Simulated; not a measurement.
# TaC (Fm-3m) at temperature and pressure

How does compression alter the response of TaC to heat?

Method: DFT RPBE, scalar-relativistic, plane waves, PAW.

This is a report of a sequence of runs, with most program output left out.

The database entry behind the starting cell differs from later determinations by our own check (0.1 to 0.3 % short, probably kX units), so it need not match the best structure at ambient conditions.

**1. Starting point**

Symmetry: Fm-3m, No. 225, cubic system. Conventional cell: a = 4.446 Å, b = 4.446 Å, c = 4.446 Å, α = 90.00°, β = 90.00°, γ = 90.00°. Nearest to Ta lie 6 C at 2.22 Å. Nearest to C lie 6 Ta at 2.22 Å. Farther neighbours are not listed.

**2. A first coarse run**

A cheap single point shows whether the cell is a metal or an insulator and how far it is from rest; that sets the k-mesh and the occupations of what follows.

input.yaml

```yaml
crystal:
  lattice:
    - [0.0, 2.223, 2.223]
    - [2.223, 0.0, 2.223]
    - [2.223, 2.223, 0.0]
  atoms:
    - { symbol: Ta, position: [0.0, 0.0, 0.0] }
    - { symbol: C, position: [0.5, 0.5, 0.5] }
kpoints:
  mp_grid: { grid: [8, 8, 8] }
hamiltonian:
  xc: rpbe
scf:
  occupations: { method: gaussian, width: 0.1 }
output:
  forces: true
  stress: true
  eigenvalues: true
```

Command:

```bash
dft run input.yaml --threads 4 --pin off --max-ram 8192MiB --backend cpu --events-out ev --progress --plain --runs-dir out
```

It took 0.38 s on 4 threads of Arm Neoverse V2, shared host; peak memory 0.27 GiB; 0.86 s of CPU time.

This step gave:

* pressure: 11.08 GPa
* volume per atom: 10.99 Å³
* gap on the k-mesh: 0 eV

The start is under 11 GPa at this level and looks like a metal on this mesh.

**3. A loose first relaxation**

The start is far from rest, so a relaxation with loose thresholds first brings it near the minimum.

Changes to input.yaml since step 2:

```diff
@@ -18 +18,6 @@
   eigenvalues: true
+relax:
+  adjacent_minimum: "off"
+  f_tol: 0.05
+  max_steps: 80
+  cell: { stress_tol: 0.5 }
```

The job ended after 1.1 s (4 threads; peak memory 0.28 GiB; 3.1 s of CPU time).

Relaxation path:

| step | energy less that of the first step (eV) | largest force component (eV/Å) | pressure (GPa) | volume (Å³) |
| --- | --- | --- | --- | --- |
| 1 | 0.0000 | 0.0000 | 11.08 | 21.97 |
| 2 | -0.0158 | 0.0000 | -5.37 | 23.11 |
| 3 | -0.0233 | 0.0000 | -0.29 | 22.73 |
| 4* | -0.0249 | 0.0000 | -0.21 | 22.73 |

Relaxation steps marked * repeat the geometry before them on a plane-wave basis chosen anew for their cell, so energy and pressure can jump there.

The run keeps the 48 symmetry operations that it works with, so distortions that break them were not tested.

| conventional cell, symmetrised | before | after | change |
| --- | --- | --- | --- |
| a (Å) | 4.446 | 4.496 | +1.1 % |
| b (Å) | 4.446 | 4.496 | +1.1 % |
| c (Å) | 4.446 | 4.496 | +1.1 % |
| volume (Å³/atom) | 10.99 | 11.36 | +3.4 % |

The relaxed structure:

```xyz
2
Lattice="0.0000 2.2482 2.2482 2.2482 0.0000 2.2482 2.2482 2.2482 0.0000" Properties=species:S:1:pos:R:3 pbc="T T T"
Ta    0.0000    0.0000    0.0000
C     2.2482    2.2482    2.2482
```

Numbers from this step:

- pressure: -0.2068 GPa
- volume per atom: 11.36 Å³

The relaxation ends with a pressure of -0.21 GPa.

**4. Finding the static equilibrium**

Phonons are second derivatives about a minimum, so cell and atoms are relaxed first, inside the symmetry of the start.

input.yaml

```yaml
crystal:
  lattice:
    - [0.0, 2.2481510237, 2.2481510237]
    - [2.2481510237, 0.0, 2.2481510237]
    - [2.2481510237, 2.2481510237, 0.0]
  atoms:
    - { symbol: Ta, position: [0.0, 0.0, 0.0] }
    - { symbol: C, position: [0.5, 0.5, 0.5] }
kpoints:
  mp_grid: { grid: [16, 16, 16] }
hamiltonian:
  xc: rpbe
scf:
  occupations: { method: gaussian, width: 0.1 }
output:
  forces: true
  stress: true
  eigenvalues: true
  write_density: true
  write_potential: true
  elf: true
  volumetric_format: npy
relax:
  adjacent_minimum: "off"
  f_tol: 0.005
  max_steps: 80
  cell: { stress_tol: 0.05 }
```

Elapsed: 3.1 s, on 4 threads; peak memory 0.35 GiB.

Little changed from the start: no atom moved by 0.005 Å and no cell edge by 0.1 %.

This step gave:

| Item | Value |
| --- | --- |
| pressure | -0.002056 GPa |
| volume per atom | 11.35 Å³ |

Valence density in the ac plane of the conventional cell at fractional y = 0.000, with atoms of Ta and C within 0.2 Å of it. It is the smooth field of the valence electrons, not physical close to the nuclei.

Values in e/Å³, 14 rows by 14 columns, each cell a mean:
```
4.2 4.2 2.0 0.6 0.6 1.1 1.6 1.7 1.4 0.8 0.5 1.0 3.2 4.4
3.6 2.6 1.0 0.4 0.4 0.8 1.1 1.2 1.0 0.6 0.4 0.5 1.7 3.2
1.2 0.8 0.4 0.3 0.3 0.4 0.6 0.7 0.5 0.4 0.3 0.3 0.5 1.0
0.6 0.5 0.3 0.2 0.3 0.4 0.6 0.7 0.5 0.3 0.2 0.3 0.4 0.5
0.9 0.7 0.5 0.3 0.4 1.0 2.0 2.3 1.5 0.6 0.3 0.4 0.6 0.8
1.6 1.2 0.7 0.5 0.8 2.6 4.2 4.4 3.6 1.5 0.5 0.5 1.0 1.4
1.7 1.6 0.9 0.6 1.2 3.6 4.2 3.6 4.4 2.3 0.7 0.7 1.2 1.7
1.7 1.4 0.8 0.5 1.0 3.2 4.4 4.2 4.2 2.0 0.6 0.6 1.1 1.6
1.2 1.0 0.6 0.4 0.5 1.7 3.2 3.6 2.6 1.0 0.4 0.4 0.8 1.1
0.7 0.5 0.4 0.3 0.3 0.5 1.0 1.2 0.8 0.4 0.3 0.3 0.4 0.6
0.7 0.5 0.3 0.2 0.3 0.4 0.5 0.6 0.5 0.3 0.2 0.3 0.4 0.6
2.3 1.5 0.6 0.3 0.4 0.6 0.8 0.9 0.7 0.5 0.3 0.4 1.0 2.0
4.4 3.6 1.5 0.5 0.5 1.0 1.4 1.6 1.2 0.7 0.5 0.8 2.6 4.2
3.6 4.4 2.3 0.7 0.7 1.2 1.7 1.7 1.6 0.9 0.6 1.2 3.6 4.2
```
Columns run along a (4.5 Å), rows up along c (4.5 Å), edges of the conventional cell, whose origin can differ from the input's. Atoms in or near the plane, at fractional coordinates: Ta at (0.00, 0.00), Ta at (0.50, 0.50), C at (0.50, 0.00), C at (0.00, 0.50).

ELF in the ac plane of the conventional cell at fractional y = 0.000, with atoms of Ta and C within 0.2 Å of it. It is the smooth field of the valence electrons, not physical close to the nuclei.

Ten even steps from '_' (0.12) to '@' (0.76), each cell a mean:
```
--%%**::##@@==::##@@----%%++
%%%%--..**@@@@@@@@%%--..**%%
==::__..==**######++::__..--
------::....::::....::::----
@@@@##--__--**##++....++%%@@
**%%@@--::%%%%**%%++..##@@##
__**@@--==%%--__**##::##@@::
::##@@----%%++--%%**::##@@==
@@@@%%--..**%%%%%%--..**@@@@
####++::__..--==::__..==**##
::....::::----------::....::
##++....++%%@@@@@@##--__--**
**%%++..##@@##**%%@@--::%%%%
__**##::##@@::__**@@--==%%--
```
Columns run along a (4.5 Å), rows up along c (4.5 Å), edges of the conventional cell, whose origin can differ from the input's. Atoms in or near the plane, at fractional coordinates: Ta at (0.00, 0.00), Ta at (0.50, 0.50), C at (0.50, 0.00), C at (0.00, 0.50).

Electrostatic potential energy in the ac plane of the conventional cell at fractional y = 0.000, with atoms of Ta and C within 0.2 Å of it. With pseudopotentials it is smooth inside the atoms' cores, unlike the true potential.

Ten even steps from '_' (-64 eV) to '@' (18 eV), each cell a mean:
```
__::**%%@@##::..++%%@@##==..
--++##@@@@@@##**%%@@@@%%**==
####@@@@@@@@@@@@@@@@@@@@%%##
@@@@@@@@@@@@%%%%%%@@@@@@@@@@
%%@@@@@@@@##**++**%%@@@@@@%%
==**@@@@##++::..--**%%@@%%++
__==%%@@##--____..++%%@@**..
..++%%@@##==..__::**%%@@##::
**%%@@@@%%**==--++##@@@@@@##
@@@@@@@@@@%%######@@@@@@@@@@
%%%%@@@@@@@@@@@@@@@@@@@@@@%%
++**%%@@@@@@%%%%@@@@@@@@##**
..--**%%@@%%++==**@@@@##++::
__..++%%@@**..__==%%@@##--__
```
Columns run along a (4.5 Å; values clipped at the 3rd and 97th percentile), rows up along c (4.5 Å), edges of the conventional cell, whose origin can differ from the input's. Atoms in or near the plane, at fractional coordinates: Ta at (0.00, 0.00), Ta at (0.50, 0.50), C at (0.50, 0.00), C at (0.00, 0.50).

**5. Tight relaxation**

The thresholds are tightened for a last relaxation ahead of the phonons, and where mesh or smearing change with them the cell follows.

input.yaml

```yaml
crystal:
  lattice:
    - [0.0, 2.2474797321, 2.2474797321]
    - [2.2474797321, 0.0, 2.2474797321]
    - [2.2474797321, 2.2474797321, 0.0]
  atoms:
    - { symbol: Ta, position: [0.0, 0.0, 0.0] }
    - { symbol: C, position: [0.5, 0.5, 0.5] }
kpoints:
  mp_grid: { grid: [16, 16, 16] }
hamiltonian:
  xc: rpbe
scf:
  occupations: { method: methfessel_paxton, width: 0.2 }
output:
  forces: true
  stress: true
  eigenvalues: true
relax:
  adjacent_minimum: "off"
  f_tol: 0.001
  max_steps: 60
  cell: { stress_tol: 0.01 }
```

Run time: 2.6 s. Hardware: 4 threads; peak memory 0.34 GiB; 8.9 s of CPU time.

Little changed from the start: no atom moved by 0.005 Å and no cell edge by 0.1 %.

Numbers from this step:

* pressure: -2.23e-4 GPa

The residual pressure is -2.2e-4 GPa, small enough for phonons.

**6. Relaxation under pressure, pressure 2 GPa**

The study at pressure needs a start near its own equilibrium, so the cell is first relaxed to that pressure.

input.yaml, the sections that differ from step 5:

```yaml
crystal:
  lattice:
    - [0.0, 2.247418617, 2.247418617]
    - [2.247418617, 0.0, 2.247418617]
    - [2.247418617, 2.247418617, 0.0]
  atoms:
    - { symbol: Ta, position: [0.0, 0.0, 0.0] }
    - { symbol: C, position: [0.5, 0.5, 0.5] }
relax:
  adjacent_minimum: "off"
  f_tol: 0.001
  max_steps: 60
  cell: { stress_tol: 0.05, p_target: 2.0 }
# kpoints, hamiltonian, scf, output: as in step 5
```

The job ended after 2.7 s (4 threads; peak memory 0.34 GiB).

Step by step:

| step | energy less that of the first step (eV) | largest force component (eV/Å) | pressure (GPa) | volume (Å³) |
| --- | --- | --- | --- | --- |
| 1 | 0.0000 | 0.0000 | 0.00 | 22.70 |
| 2 | 0.0020 | 0.0000 | 3.33 | 22.47 |
| 3 | 0.0006 | 0.0000 | 1.99 | 22.56 |
| 4* | 0.0009 | 0.0000 | 1.97 | 22.56 |

Relaxation steps marked * repeat the geometry before them on a plane-wave basis chosen anew for their cell, so energy and pressure can jump there.

The run keeps the 48 symmetry operations that it works with, so distortions that break them were not tested.

| conventional cell, symmetrised | before | after | change |
| --- | --- | --- | --- |
| a (Å) | 4.495 | 4.486 | -0.2 % |
| b (Å) | 4.495 | 4.486 | -0.2 % |
| c (Å) | 4.495 | 4.486 | -0.2 % |
| volume (Å³/atom) | 11.35 | 11.28 | -0.6 % |

The relaxed structure:

```
Ta C
1.0
     0.00000    2.24276    2.24276
     2.24276    0.00000    2.24276
     2.24276    2.24276    0.00000
Ta C
1 1
Direct
  0.00000 0.00000 0.00000
  0.50000 0.50000 0.50000
```

This step gave:

```yaml
pressure: 1.974 GPa
volume_per_atom: 11.28 Å³
```

The cell shrank by 0.6 % in volume.

**7. Phonons on strained cells, pressure 2 GPa**

The study relaxes the crystal at several strains, solves the phonons on some of them and minimises the free energy at each temperature (static energy, vibrations, the electrons in a metal, and PV under a set pressure); the q-mesh sets how far the force constants reach.

input.yaml, the sections that differ from step 6:

```yaml
crystal:
  lattice:
    - [0.0, 2.242758273, 2.242758273]
    - [2.242758273, 0.0, 2.242758273]
    - [2.242758273, 2.242758273, 0.0]
  atoms:
    - { symbol: Ta, position: [0.0, 0.0, 0.0] }
    - { symbol: C, position: [0.5, 0.5, 0.5] }
output:
  eigenvalues: true
phonons:
  method: dfpt
  qmesh: [4, 4, 4]
  temperatures: { t_max: 1200.0, t_step: 50 }
  thermal_expansion: { pressure: 2.0 }
# kpoints, hamiltonian, scf: as in step 6
# relax: removed
```

Wall time 21 min (4 threads); peak memory 3.7 GiB.

This step gave:

| Item | Value |
| --- | --- |
| pressure | 1.936 GPa |
| volume expansion coefficient at 298 K | 18.27 1e-6/K |
| C_P at 298 K | 19.03 J/mol-atom/K |
| entropy at 298 K | 21.64 J/mol-atom/K |
| isothermal bulk modulus at 298 K | 307.7 GPa |
| Grüneisen parameter at 298 K | 2.047 |
| volume at 298 K | 11.38 Å³/atom |
| principal linear expansion coefficients at 298 K | 6.092, 6.092, 6.092 1e-6/K |

Strained cells of the study; zero-point energy where phonons were solved; the pressures are stresses at a fixed cutoff and can carry an offset from the finite basis. Expansion cells, by row:

| cell | \|a\| (Å) | \|b\| (Å) | \|c\| (Å) | V (Å³/atom) | E - E_lowest (meV/atom) | pressure, compression positive (GPa) | gap (eV) | zero-point energy (meV/atom) |
| --- | --- | --- | --- | --- | --- | --- | --- | --- |
| 1 | 3.172 | 3.172 | 3.172 | 11.28 | 0.001 | 1.927 | - | - |
| 2 | 3.197 | 3.197 | 3.197 | 11.55 | 3.051 | -5.371 | - | - |
| 3 | 3.147 | 3.147 | 3.147 | 11.01 | 9.792 | 9.995 | - | - |
| 4 | 3.172 | 3.172 | 3.172 | 11.28 | 0 | 1.924 | - | 68.61 |
| 5 | 3.188 | 3.188 | 3.188 | 11.45 | 0.452 | -2.73 | - | 66.84 |
| 6 | 3.2 | 3.2 | 3.2 | 11.58 | 4.107 | -6.107 | - | 65.48 |
| 7 | 3.214 | 3.214 | 3.214 | 11.74 | 11.77 | -9.792 | - | 63.91 |
| 8 | 3.14 | 3.14 | 3.14 | 10.95 | 14.36 | 12.15 | - | - |
| 9 | 3.156 | 3.156 | 3.156 | 11.11 | 4.579 | 6.881 | - | - |
| 10 | 3.235 | 3.235 | 3.235 | 11.97 | 29.97 | -14.93 | - | - |

Quasi-harmonic; a, b, c are the run's own cell vectors. Expansion, by row:

| T (K) | a (Å) | b (Å) | c (Å) | alpha (deg) | beta (deg) | gamma (deg) | cell volume (Å³/cell) | alpha_a (1e-6/K) | alpha_b (1e-6/K) | alpha_c (1e-6/K) | alpha_V (1e-6/K) | C_P (J/mol-atom/K) | C_V (J/mol-atom/K) | S (J/mol-atom/K) | B_T (GPa) | B_S (GPa) | Grueneisen | extrapolation | fit error (1e-6/K) |
| --- | --- | --- | --- | --- | --- | --- | --- | --- | --- | --- | --- | --- | --- | --- | --- | --- | --- | --- | --- |
| 0 | 3.177 | 3.177 | 3.177 | 60 | 60 | 60 | 22.68 | 0 | 0 | 0 | 0 | 0 | 0 | 0 | 315.8 | 315.8 | - | 0 | 0 |
| 50 | 3.177 | 3.177 | 3.177 | 60 | 60 | 60 | 22.68 | 1.59 | 1.59 | 1.59 | 4.76 | 4.336 | 4.334 | 1.622 | 315.5 | 315.7 | 2.366 | 0 | 0 |
| 100 | 3.178 | 3.178 | 3.178 | 60 | 60 | 60 | 22.69 | 3.33 | 3.33 | 3.33 | 9.98 | 9.494 | 9.473 | 6.483 | 314.4 | 315.1 | 2.263 | 0 | 0 |
| 150 | 3.178 | 3.178 | 3.178 | 60 | 60 | 60 | 22.7 | 4.21 | 4.21 | 4.21 | 12.64 | 12.39 | 12.34 | 10.9 | 313 | 314.3 | 2.19 | 0 | 0 |
| 200 | 3.179 | 3.179 | 3.179 | 60 | 60 | 60 | 22.72 | 4.96 | 4.96 | 4.96 | 14.89 | 15.03 | 14.94 | 14.83 | 311.4 | 313.3 | 2.123 | 0 | 0 |
| 250 | 3.18 | 3.18 | 3.18 | 60 | 60 | 60 | 22.73 | 5.6 | 5.6 | 5.6 | 16.8 | 17.3 | 17.15 | 18.44 | 309.5 | 312.2 | 2.076 | 0 | 0 |
| 298.1 | 3.181 | 3.181 | 3.181 | 60 | 60 | 60 | 22.75 | 6.09 | 6.09 | 6.09 | 18.28 | 19.03 | 18.82 | 21.64 | 307.7 | 311.1 | 2.047 | 0 | 0 |
| 300 | 3.181 | 3.181 | 3.181 | 60 | 60 | 60 | 22.75 | 6.11 | 6.11 | 6.11 | 18.33 | 19.09 | 18.88 | 21.75 | 307.6 | 311.1 | 2.046 | 0 | 0 |
| 350 | 3.182 | 3.182 | 3.182 | 60 | 60 | 60 | 22.78 | 6.51 | 6.51 | 6.51 | 19.54 | 20.47 | 20.19 | 24.81 | 305.5 | 309.8 | 2.028 | 0 | 0.01 |
| 400 | 3.183 | 3.183 | 3.183 | 60 | 60 | 60 | 22.8 | 6.84 | 6.84 | 6.84 | 20.52 | 21.54 | 21.19 | 27.61 | 303.4 | 308.4 | 2.017 | 0 | 0.01 |
| 450 | 3.184 | 3.184 | 3.184 | 60 | 60 | 60 | 22.82 | 7.11 | 7.11 | 7.11 | 21.32 | 22.38 | 21.96 | 30.2 | 301.3 | 307.1 | 2.01 | 0 | 0.01 |
| 500 | 3.185 | 3.185 | 3.185 | 60 | 60 | 60 | 22.85 | 7.34 | 7.34 | 7.34 | 22.01 | 23.05 | 22.56 | 32.59 | 299 | 305.6 | 2.007 | 0 | 0.01 |
| 550 | 3.186 | 3.186 | 3.186 | 60 | 60 | 60 | 22.87 | 7.54 | 7.54 | 7.54 | 22.61 | 23.61 | 23.03 | 34.82 | 296.8 | 304.2 | 2.006 | 0 | 0.01 |
| 600 | 3.187 | 3.187 | 3.187 | 60 | 60 | 60 | 22.9 | 7.72 | 7.72 | 7.72 | 23.15 | 24.07 | 23.42 | 36.89 | 294.5 | 302.7 | 2.007 | 0 | 0.01 |
| 650 | 3.189 | 3.189 | 3.189 | 60 | 60 | 60 | 22.93 | 7.88 | 7.88 | 7.88 | 23.64 | 24.46 | 23.73 | 38.84 | 292.1 | 301.1 | 2.009 | 0 | 0.01 |
| 700 | 3.19 | 3.19 | 3.19 | 60 | 60 | 60 | 22.95 | 8.03 | 8.03 | 8.03 | 24.1 | 24.81 | 24 | 40.66 | 289.7 | 299.6 | 2.011 | 0 | 0.01 |
| 750 | 3.191 | 3.191 | 3.191 | 60 | 60 | 60 | 22.98 | 8.18 | 8.18 | 8.18 | 24.54 | 25.12 | 24.22 | 42.38 | 287.3 | 298 | 2.014 | 0 | 0.01 |
| 800 | 3.193 | 3.193 | 3.193 | 60 | 60 | 60 | 23.01 | 8.32 | 8.32 | 8.32 | 24.97 | 25.4 | 24.41 | 44.01 | 284.8 | 296.3 | 2.018 | 0 | 0.01 |
| 850 | 3.194 | 3.194 | 3.194 | 60 | 60 | 60 | 23.04 | 8.46 | 8.46 | 8.46 | 25.39 | 25.66 | 24.58 | 45.56 | 282.3 | 294.7 | 2.023 | 0 | 0.01 |
| 900 | 3.195 | 3.195 | 3.195 | 60 | 60 | 60 | 23.07 | 8.6 | 8.6 | 8.6 | 25.81 | 25.9 | 24.73 | 47.03 | 279.8 | 293 | 2.028 | 0 | 0.01 |
| 950 | 3.197 | 3.197 | 3.197 | 60 | 60 | 60 | 23.1 | 8.74 | 8.74 | 8.74 | 26.22 | 26.13 | 24.87 | 48.44 | 277.2 | 291.3 | 2.033 | 0 | 0.01 |
| 1000 | 3.198 | 3.198 | 3.198 | 60 | 60 | 60 | 23.13 | 8.88 | 8.88 | 8.88 | 26.64 | 26.34 | 24.99 | 49.79 | 274.6 | 289.5 | 2.039 | 0 | 0.01 |
| 1050 | 3.199 | 3.199 | 3.199 | 60 | 60 | 60 | 23.16 | 9.02 | 9.02 | 9.02 | 27.06 | 26.55 | 25.1 | 51.08 | 271.9 | 287.7 | 2.044 | 0 | 0.01 |
| 1100 | 3.201 | 3.201 | 3.201 | 60 | 60 | 60 | 23.19 | 9.16 | 9.16 | 9.16 | 27.49 | 26.76 | 25.2 | 52.32 | 269.2 | 285.9 | 2.051 | 0 | 0.01 |
| 1150 | 3.202 | 3.202 | 3.202 | 60 | 60 | 60 | 23.22 | 9.31 | 9.31 | 9.31 | 27.92 | 26.96 | 25.29 | 53.51 | 266.5 | 284.1 | 2.057 | 0 | 0.01 |
| 1200 | 3.204 | 3.204 | 3.204 | 60 | 60 | 60 | 23.26 | 9.46 | 9.46 | 9.46 | 28.37 | 27.16 | 25.38 | 54.66 | 263.7 | 282.2 | 2.064 | 0 | 0.02 |

Table of expansion coefficient by temperature; values in 1e-6/K:

| temperature (K) | volume | principal 1 |
| --- | --- | --- |
| 0 | 0 | 0 |
| 50 | 4.76 | 1.59 |
| 100 | 9.98 | 3.33 |
| 150 | 12.6 | 4.21 |
| 200 | 14.9 | 4.96 |
| 250 | 16.8 | 5.6 |
| 298 | 18.3 | 6.09 |
| 300 | 18.3 | 6.11 |
| 350 | 19.5 | 6.51 |
| 400 | 20.5 | 6.84 |
| 450 | 21.3 | 7.11 |
| 500 | 22.0 | 7.34 |
| 550 | 22.6 | 7.54 |
| 600 | 23.1 | 7.72 |
| 650 | 23.6 | 7.88 |
| 700 | 24.1 | 8.03 |
| 750 | 24.5 | 8.18 |
| 800 | 25.0 | 8.32 |
| 850 | 25.4 | 8.46 |
| 900 | 25.8 | 8.6 |
| 950 | 26.2 | 8.74 |
| 1000 | 26.6 | 8.88 |
| 1050 | 27.1 | 9.02 |
| 1100 | 27.5 | 9.16 |
| 1150 | 27.9 | 9.31 |
| 1200 | 28.4 | 9.46 |

At 298 K the volume expansion is 18.3 × 10⁻⁶/K and B_T is 308 GPa. The program raised the cutoff to 487.2 eV by itself: with no cutoff typed, the study takes about 1.16 times the default for its relaxations and scales it with the volume for the phonons.

**8. Relaxation under pressure, pressure 10 GPa**

input.yaml, the sections that differ from step 7:

```yaml
crystal:
  lattice:
    - [0.0, 2.247418617, 2.247418617]
    - [2.247418617, 0.0, 2.247418617]
    - [2.247418617, 2.247418617, 0.0]
  atoms:
    - { symbol: Ta, position: [0.0, 0.0, 0.0] }
    - { symbol: C, position: [0.5, 0.5, 0.5] }
output:
  forces: true
  stress: true
  eigenvalues: true
relax:
  adjacent_minimum: "off"
  f_tol: 0.001
  max_steps: 60
  cell: { stress_tol: 0.05, p_target: 10.0 }
# kpoints, hamiltonian, scf: as in step 7
# phonons: removed
```

The job ended after 4.5 s (4 threads; peak memory 0.35 GiB).

The steps of the relaxation:

| step | energy less that of the first step (eV) | largest force component (eV/Å) | pressure (GPa) | volume (Å³) |
| --- | --- | --- | --- | --- |
| 1 | 0.0000 | 0.0000 | 0.00 | 22.70 |
| 2 | 0.0608 | 0.0000 | 18.26 | 21.55 |
| 3 | 0.0179 | 0.0000 | 9.64 | 22.06 |
| 4 | 0.0191 | 0.0000 | 9.99 | 22.04 |
| 5* | 0.0201 | 0.0000 | 9.93 | 22.04 |
| 6 | 0.0204 | 0.0000 | 10.00 | 22.03 |
| 7* | 0.0204 | 0.0000 | 10.00 | 22.03 |

Relaxation steps marked * repeat the geometry before them on a plane-wave basis chosen anew for their cell, so energy and pressure can jump there.

Forces are held to the 48 operations that the run works with; a distortion that breaks them can't arise in this run.

| conventional cell, symmetrised | before | after | change |
| --- | --- | --- | --- |
| a (Å) | 4.495 | 4.450 | -1.0 % |
| b (Å) | 4.495 | 4.450 | -1.0 % |
| c (Å) | 4.495 | 4.450 | -1.0 % |
| volume (Å³/atom) | 11.35 | 11.02 | -3.0 % |

The relaxed structure:

```cif
data_structure
_symmetry_space_group_name_H-M 'P 1'
_symmetry_Int_Tables_number 1
_cell_length_a 3.1467
_cell_length_b 3.1467
_cell_length_c 3.1467
_cell_angle_alpha 60.000
_cell_angle_beta 60.000
_cell_angle_gamma 60.000
_cell_volume 22.03
loop_
_atom_site_label
_atom_site_type_symbol
_atom_site_fract_x
_atom_site_fract_y
_atom_site_fract_z
_atom_site_occupancy
Ta1 Ta 0.00000 0.00000 0.00000 1
C2 C 0.50000 0.50000 0.50000 1
```

Numbers from this step:

```yaml
pressure: 10.000 GPa
volume_per_atom: 11.02 Å³
```

(Part 1 of 2 ends here.)

[Logs are printed without paths, hosts, clocks, repeated set-up lines and the standing remarks that a program may print on its own settings, such as how far it seeks lower states.]

[Hosts, paths, dates, database ids (printed as entryN), source tags and the programs' standing remarks are cut or masked in the printed files.]

[A step with changed settings may run another functional than the one named; its input shows which.]
